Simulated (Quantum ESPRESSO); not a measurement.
# BeS (F-43m): phonons against volume, part 3 of 8

Wanted: mode Grüneisen parameters of BeS and a free-energy fit over volumes.

Measurements to reproduce:
- heat capacity C_P per formula unit 34.2 J/mol/K and bulk modulus 105 GPa near room temperature (given in “High-Throughput Prediction of Finite-Temperature Properties using the Quasi-Harmonic Approximation”, 2016, arXiv:1603.06924)

Quantum ESPRESSO 7.5; DFT PBE, scalar-relativistic, plane waves, GBRV ultrasoft pseudopotentials.

So far. Step 2 (Probe on a coarse mesh): The start is under 1.6 GPa at this level and looks like an insulator or semiconductor on this mesh. Step 3 (Relaxation): After the last step pw.x solved the final cell once more on a basis chosen for it, which moves the energy without moving the atoms.

The database entry behind the starting cell differs from later determinations by our own check (0.1 to 0.3 % short, probably kX units), so it need not match the best structure at ambient conditions.

### 4. Ground state at this cell

A tight ground state at this cell gives the energy of this member; its pressure is the stress at this cutoff, which can carry an offset from the finite basis.

File scf.in:

```
 &control
    calculation='scf',
    prefix='x',
    outdir='./tmp',
    pseudo_dir='./pseudo',
    tprnfor=.true.,
    tstress=.true.,
 /
 &system
    ibrav=0,
    nat=2,
    ntyp=2,
    ecutwfc=45.0,
    ecutrho=270.0,
    occupations='fixed',
    nbnd=7,
 /
 &electrons
    conv_thr=1.0d-12,
    mixing_beta=0.7,
    electron_maxstep=100,
 /
ATOMIC_SPECIES
 Be      9.0122  Be.upf
 S      32.0600  S.upf
CELL_PARAMETERS angstrom
     0.000000000    2.438546892    2.438546892
     2.438546892    0.000000000    2.438546892
     2.438546892    2.438546892    0.000000000
ATOMIC_POSITIONS crystal
 Be     0.000000000   0.000000000   0.000000000
 S      0.250000000   0.250000000   0.250000000
K_POINTS automatic
 8 8 8 0 0 0
```

Started as:

```sh
OMP_NUM_THREADS=1 mpirun -n 4 pw.x -nk 4 -in scf.in > scf.out
```

What it wrote:

```text
[banner, memory and clock lines left out]
Program PWSCF v.7.5

     Message from routine setup:
     using ibrav=0 with symmetry is DISCOURAGED, use correct ibrav instead

     G-vector sticks info

     bravais-lattice index     =            0
     lattice parameter (alat)  =       6.5170  a.u.
     unit-cell volume          =     195.7131 (a.u.)^3
     number of atoms/cell      =            2
     number of atomic types    =            2
     number of electrons       =        10.00
     number of Kohn-Sham states=            7
     kinetic-energy cutoff     =      45.0000  Ry
     charge density cutoff     =     270.0000  Ry
     scf convergence threshold =      1.0E-12
     mixing beta               =       0.7000
     number of iterations used =            8  plain     mixing
     Exchange-correlation=  SLA  PW   PBX  PBC
                           (   1   4   3   4   0   0   0)

     celldm(1)=   6.516959  celldm(2)=   0.000000  celldm(3)=   0.000000
     celldm(4)=   0.000000  celldm(5)=   0.000000  celldm(6)=   0.000000

     crystal axes: (cart. coord. in units of alat)
               a(1) = (   0.000000   0.707107   0.707107 )
               a(2) = (   0.707107   0.000000   0.707107 )
               a(3) = (   0.707107   0.707107   0.000000 )

     reciprocal axes: (cart. coord. in units 2 pi/alat)
               b(1) = ( -0.707107  0.707107  0.707107 )
               b(2) = (  0.707107 -0.707107  0.707107 )
               b(3) = (  0.707107  0.707107 -0.707107 )

     PseudoPot. # 1 for Be read from file:
     ./pseudo/Be.upf
     Pseudo is Ultrasoft, Zval =  4.0
     Using radial grid of  769 points,  6 beta functions with:
                l(1) =   0
                l(2) =   0
                l(3) =   0
                l(4) =   1
                l(5) =   1
                l(6) =   2
     Q(r) pseudized with 10 coefficients,  rinner =    1.000   1.000   1.000
                                                       1.000   1.000

     PseudoPot. # 2 for S  read from file:
     ./pseudo/S.upf
     Pseudo is Ultrasoft + core correction, Zval =  6.0
     Using radial grid of  907 points,  6 beta functions with:
                l(1) =   0
                l(2) =   0
                l(3) =   1
                l(4) =   1
                l(5) =   2
                l(6) =   2
     Q(r) pseudized with  8 coefficients,  rinner =    1.300   1.300   1.300
                                                       1.300   1.300

     atomic species   valence    mass     pseudopotential
     Be                4.00     9.01220     Be( 1.00)
     S                 6.00    32.06000     S ( 1.00)

     24 Sym. Ops. (no inversion) found

   Cartesian axes

     site n.     atom                  positions (alat units)
         1        Be     tau(   1) = (   0.0000000   0.0000000   0.0000000  )
         2        S      tau(   2) = (   0.3535534   0.3535534   0.3535534  )

     number of k points=    29
                       cart. coord. in units 2pi/alat
        k(    1) = (   0.0000000   0.0000000   0.0000000), wk =   0.0039062
        k(    2) = (   0.0883883   0.0883883  -0.0883883), wk =   0.0312500
        k(    3) = (   0.1767767   0.1767767  -0.1767767), wk =   0.0312500
        k(    4) = (   0.2651650   0.2651650  -0.2651650), wk =   0.0312500
        k(    5) = (  -0.3535534  -0.3535534   0.3535534), wk =   0.0156250
        k(    6) = (   0.1767767   0.0000000   0.0000000), wk =   0.0234375
        k(    7) = (   0.2651650   0.0883883  -0.0883883), wk =   0.0937500
        k(    8) = (   0.3535534   0.1767767  -0.1767767), wk =   0.0937500
        k(    9) = (  -0.2651650  -0.4419417   0.4419417), wk =   0.0937500
        k(   10) = (  -0.1767767  -0.3535534   0.3535534), wk =   0.0937500
        k(   11) = (  -0.0883883  -0.2651650   0.2651650), wk =   0.0937500
        k(   12) = (   0.0000000  -0.1767767   0.1767767), wk =   0.0468750
        k(   13) = (   0.3535534   0.0000000   0.0000000), wk =   0.0234375
        k(   14) = (   0.4419417   0.0883883  -0.0883883), wk =   0.0937500
        k(   15) = (  -0.1767767  -0.5303301   0.5303301), wk =   0.0937500
        k(   16) = (  -0.0883883  -0.4419417   0.4419417), wk =   0.0937500
[...]
k(   22) = (   0.3535534   0.1767767   0.0000000), wk =   0.0937500
        k(   23) = (  -0.2651650  -0.4419417   0.6187184), wk =   0.1875000
        k(   24) = (  -0.1767767  -0.3535534   0.5303301), wk =   0.0937500
        k(   25) = (  -0.1767767  -0.5303301   0.7071068), wk =   0.0937500
        k(   26) = (  -0.0883883  -0.4419417   0.6187184), wk =   0.1875000
        k(   27) = (   0.0000000  -0.3535534   0.5303301), wk =   0.0937500
        k(   28) = (  -0.7071068   0.1767767  -0.0000000), wk =   0.0468750
        k(   29) = (  -0.7071068   0.3535534   0.0000000), wk =   0.0234375

     Dense  grid:    14649 G-vectors     FFT dimensions: (  36,  36,  36)

     Smooth grid:     7943 G-vectors     FFT dimensions: (  27,  27,  27)

     Initial potential from superposition of free atoms

     starting charge       9.9998, renormalised to      10.0000
     Starting wfcs are    9 randomized atomic wfcs

     per-process dynamical memory:    18.0 Mb

     Self-consistent Calculation

     iteration #  1     ecut=    45.00 Ry     beta= 0.70
     Davidson diagonalization with overlap
     ethr =  1.00E-02,  avg # of iterations =  3.7

     Threshold (ethr) on eigenvalues was too large:
     Diagonalizing with lowered threshold

     Davidson diagonalization with overlap
     ethr =  4.14E-04,  avg # of iterations =  2.0

     total energy              =     -52.49766438 Ry
     estimated scf accuracy    <       0.04271120 Ry

     iteration #  2     ecut=    45.00 Ry     beta= 0.70
     Davidson diagonalization with overlap
     ethr =  4.27E-04,  avg # of iterations =  2.0

     total energy              =     -52.50161141 Ry
     estimated scf accuracy    <       0.00261411 Ry

     iteration #  3     ecut=    45.00 Ry     beta= 0.70
     Davidson diagonalization with overlap
     ethr =  2.61E-05,  avg # of iterations =  4.2

     total energy              =     -52.50202470 Ry
     estimated scf accuracy    <       0.00015649 Ry

     iteration #  4     ecut=    45.00 Ry     beta= 0.70
     Davidson diagonalization with overlap
     ethr =  1.56E-06,  avg # of iterations =  4.7

     total energy              =     -52.50205437 Ry
     estimated scf accuracy    <       0.00000884 Ry

     iteration #  5     ecut=    45.00 Ry     beta= 0.70
     Davidson diagonalization with overlap
     ethr =  8.84E-08,  avg # of iterations =  3.8

     total energy              =     -52.50205956 Ry
     estimated scf accuracy    <       0.00000148 Ry

     iteration #  6     ecut=    45.00 Ry     beta= 0.70
     Davidson diagonalization with overlap
     ethr =  1.48E-08,  avg # of iterations =  2.2

     total energy              =     -52.50206006 Ry
     estimated scf accuracy    <       0.00000029 Ry

     iteration #  7     ecut=    45.00 Ry     beta= 0.70
     Davidson diagonalization with overlap
     ethr =  2.92E-09,  avg # of iterations =  2.1

     total energy              =     -52.50206010 Ry
     estimated scf accuracy    <       0.00000001 Ry

     iteration #  8     ecut=    45.00 Ry     beta= 0.70
     Davidson diagonalization with overlap
     ethr =  1.13E-10,  avg # of iterations =  4.2

     total energy              =     -52.50206011 Ry
     estimated scf accuracy    <          4.6E-10 Ry

     iteration #  9     ecut=    45.00 Ry     beta= 0.70
     Davidson diagonalization with overlap
     ethr =  4.61E-12,  avg # of iterations =  3.2

     total energy              =     -52.50206011 Ry
     estimated scf accuracy    <          3.3E-10 Ry

     iteration # 10     ecut=    45.00 Ry     beta= 0.70
     Davidson diagonalization with overlap
     ethr =  3.32E-12,  avg # of iterations =  2.0

     total energy              =     -52.50206011 Ry
     estimated scf accuracy    <          1.1E-11 Ry

     iteration # 11     ecut=    45.00 Ry     beta= 0.70
     Davidson diagonalization with overlap
     ethr =  1.09E-13,  avg # of iterations =  3.5

     End of self-consistent calculation

          k = 0.0000 0.0000 0.0000 (   965 PWs)   bands (ev):

   -93.5351  -8.2620   5.3149   5.3149   5.3149  10.9836  11.0652

          k = 0.0884 0.0884-0.0884 (   980 PWs)   bands (ev):

   -93.5351  -8.0888   4.1350   5.1213   5.1213  10.8778  11.3308

          k = 0.1768 0.1768-0.1768 (   989 PWs)   bands (ev):

   -93.5351  -7.6129   2.0690   4.7336   4.7336  10.8180  11.8654

          k = 0.2652 0.2652-0.2652 (  1002 PWs)   bands (ev):

   -93.5351  -7.0111   0.3444   4.4197   4.4197  10.7578  11.9365

          k =-0.3536-0.3536 0.3536 (  1008 PWs)   bands (ev):

   -93.5351  -6.6995  -0.3601   4.3049   4.3049  10.7316  11.8653

          k = 0.1768 0.0000 0.0000 (   982 PWs)   bands (ev):

   -93.5351  -8.0312   4.3576   4.7440   4.7440  10.5303  12.1717

          k = 0.2652 0.0884-0.0884 (   988 PWs)   bands (ev):

   -93.5351  -7.6550   2.7146   4.2836   4.4800  10.6169  12.1176

          k = 0.3536 0.1768-0.1768 (   998 PWs)   bands (ev):

   -93.5351  -7.0824   0.9401   4.0041   4.0274  10.8402  12.2024

          k =-0.2652-0.4419 0.4419 (   999 PWs)   bands (ev):

   -93.5351  -6.6377  -0.1052   3.6217   4.0013  10.9569  12.0871

          k =-0.1768-0.3536 0.3536 (   998 PWs)   bands (ev):

   -93.5351  -6.7438   0.1256   3.4467   4.2651  11.1998  12.1085

          k =-0.0884-0.2652 0.2652 (   992 PWs)   bands (ev):

   -93.5351  -7.2840   1.4746   3.5950   4.7000  11.4112  12.0925

          k = 0.0000-0.1768 0.1768 (   985 PWs)   bands (ev):

   -93.5351  -7.8136   3.1516   4.1933   5.0902  11.2816  11.5249

          k = 0.3536 0.0000 0.0000 (   998 PWs)   bands (ev):

   -93.5351  -7.3972   2.6137   3.7433   3.7433   9.7772  11.8913

          k = 0.4419 0.0884-0.0884 (  1002 PWs)   bands (ev):

   -93.5351  -6.9233   1.4558   3.1947   3.4112   9.8003  11.7122

          k =-0.1768-0.5303 0.5303 (  1008 PWs)   bands (ev):

   -93.5351  -6.4698   0.5113   2.4674   3.3989  10.0632  13.0412

          k =-0.0884-0.4419 0.4419 (   999 PWs)   bands (ev):

   -93.5351  -6.4020   0.4050   2.0084   3.7052  10.4937  13.9403

          k = 0.0000-0.3536 0.3536 (  1003 PWs)   bands (ev):

[...]
k = 0.5303-0.0000 0.0000 (  1006 PWs)   bands (ev):

[...]
k =-0.0884-0.6187 0.6187 (  1001 PWs)   bands (ev):

[...]
k = 0.0000-0.5303 0.5303 (   999 PWs)   bands (ev):

[...]
k =-0.7071 0.0000 0.0000 (   982 PWs)   bands (ev):

[...]
k = 0.3536 0.1768 0.0000 (   998 PWs)   bands (ev):

   -93.5351  -7.2248   1.8352   3.2211   4.2221  10.8343  12.5497

          k =-0.2652-0.4419 0.6187 (  1005 PWs)   bands (ev):

   -93.5351  -6.6966   0.7039   2.6917   3.7620  11.3017  12.0995

          k =-0.1768-0.3536 0.5303 (   982 PWs)   bands (ev):

   -93.5350  -6.4328   0.1652   2.5962   3.5226  11.4107  11.8548

          k =-0.1768-0.5303 0.7071 (  1012 PWs)   bands (ev):

   -93.5351  -6.5057   0.9441   2.4978   2.9619  10.0560  11.5975

          k =-0.0884-0.4419 0.6187 (  1001 PWs)   bands (ev):

   -93.5350  -6.2276   0.7469   1.7510   2.7789  10.6707  12.8806

          k = 0.0000-0.3536 0.5303 (  1003 PWs)   bands (ev):

   -93.5351  -6.3203   0.8109   1.6009   3.1632  11.2606  12.8676

          k =-0.7071 0.1768-0.0000 (   992 PWs)   bands (ev):

   -93.5350  -6.1482   0.6249   2.2558   2.3626   9.6756  11.2633

          k =-0.7071 0.3536 0.0000 (   992 PWs)   bands (ev):

   -93.5350  -6.1221   1.1326   1.5371   2.0515  11.7615  13.6891

     highest occupied, lowest unoccupied level (ev):     5.3149    8.4642

!    total energy              =     -52.50206011 Ry
     estimated scf accuracy    <          6.9E-13 Ry

     The total energy is the sum of the following terms:
     one-electron contribution =     -16.92504535 Ry
     hartree contribution      =       8.03394641 Ry
     xc contribution           =     -13.56597509 Ry
     ewald contribution        =     -30.04498607 Ry

     convergence has been achieved in  11 iterations

     Forces acting on atoms (cartesian axes, Ry/au):

     atom    1 type  1   force =    -0.00000000    0.00000000   -0.00000000
     atom    2 type  2   force =    -0.00000000   -0.00000000    0.00000000

     Total force =     0.000000     Total SCF correction =     0.000000

     Computing stress (Cartesian axis) and pressure

          total   stress  (Ry/bohr**3)                   (kbar)     P=        0.06
   0.00000041   0.00000000   0.00000000            0.06        0.00        0.00
   0.00000000   0.00000041   0.00000000            0.00        0.06        0.00
   0.00000000   0.00000000   0.00000041            0.00        0.00        0.06

     XML data file, charge density, pseudopotentials, collected wavefunctions
```

Wall time 3 s (4 MPI ranks of Arm Neoverse V1, shared host); 12 s of CPU time.

On a basis chosen for the relaxed cell the pressure is 0.0060 GPa, small enough for phonons.

(Continued in part 4 of 8.)

[Logs are printed without paths, hosts, clocks, repeated set-up lines and the standing remarks that a program may print on its own settings, such as how far it seeks lower states.]

[Hosts, paths, dates, database ids (printed as entryN), source tags and the programs' standing remarks are cut or masked in the printed files.]

[A step with changed settings may run another functional than the one named; its input shows which.]

[Of the runs on displaced cells, only some may be shown.]
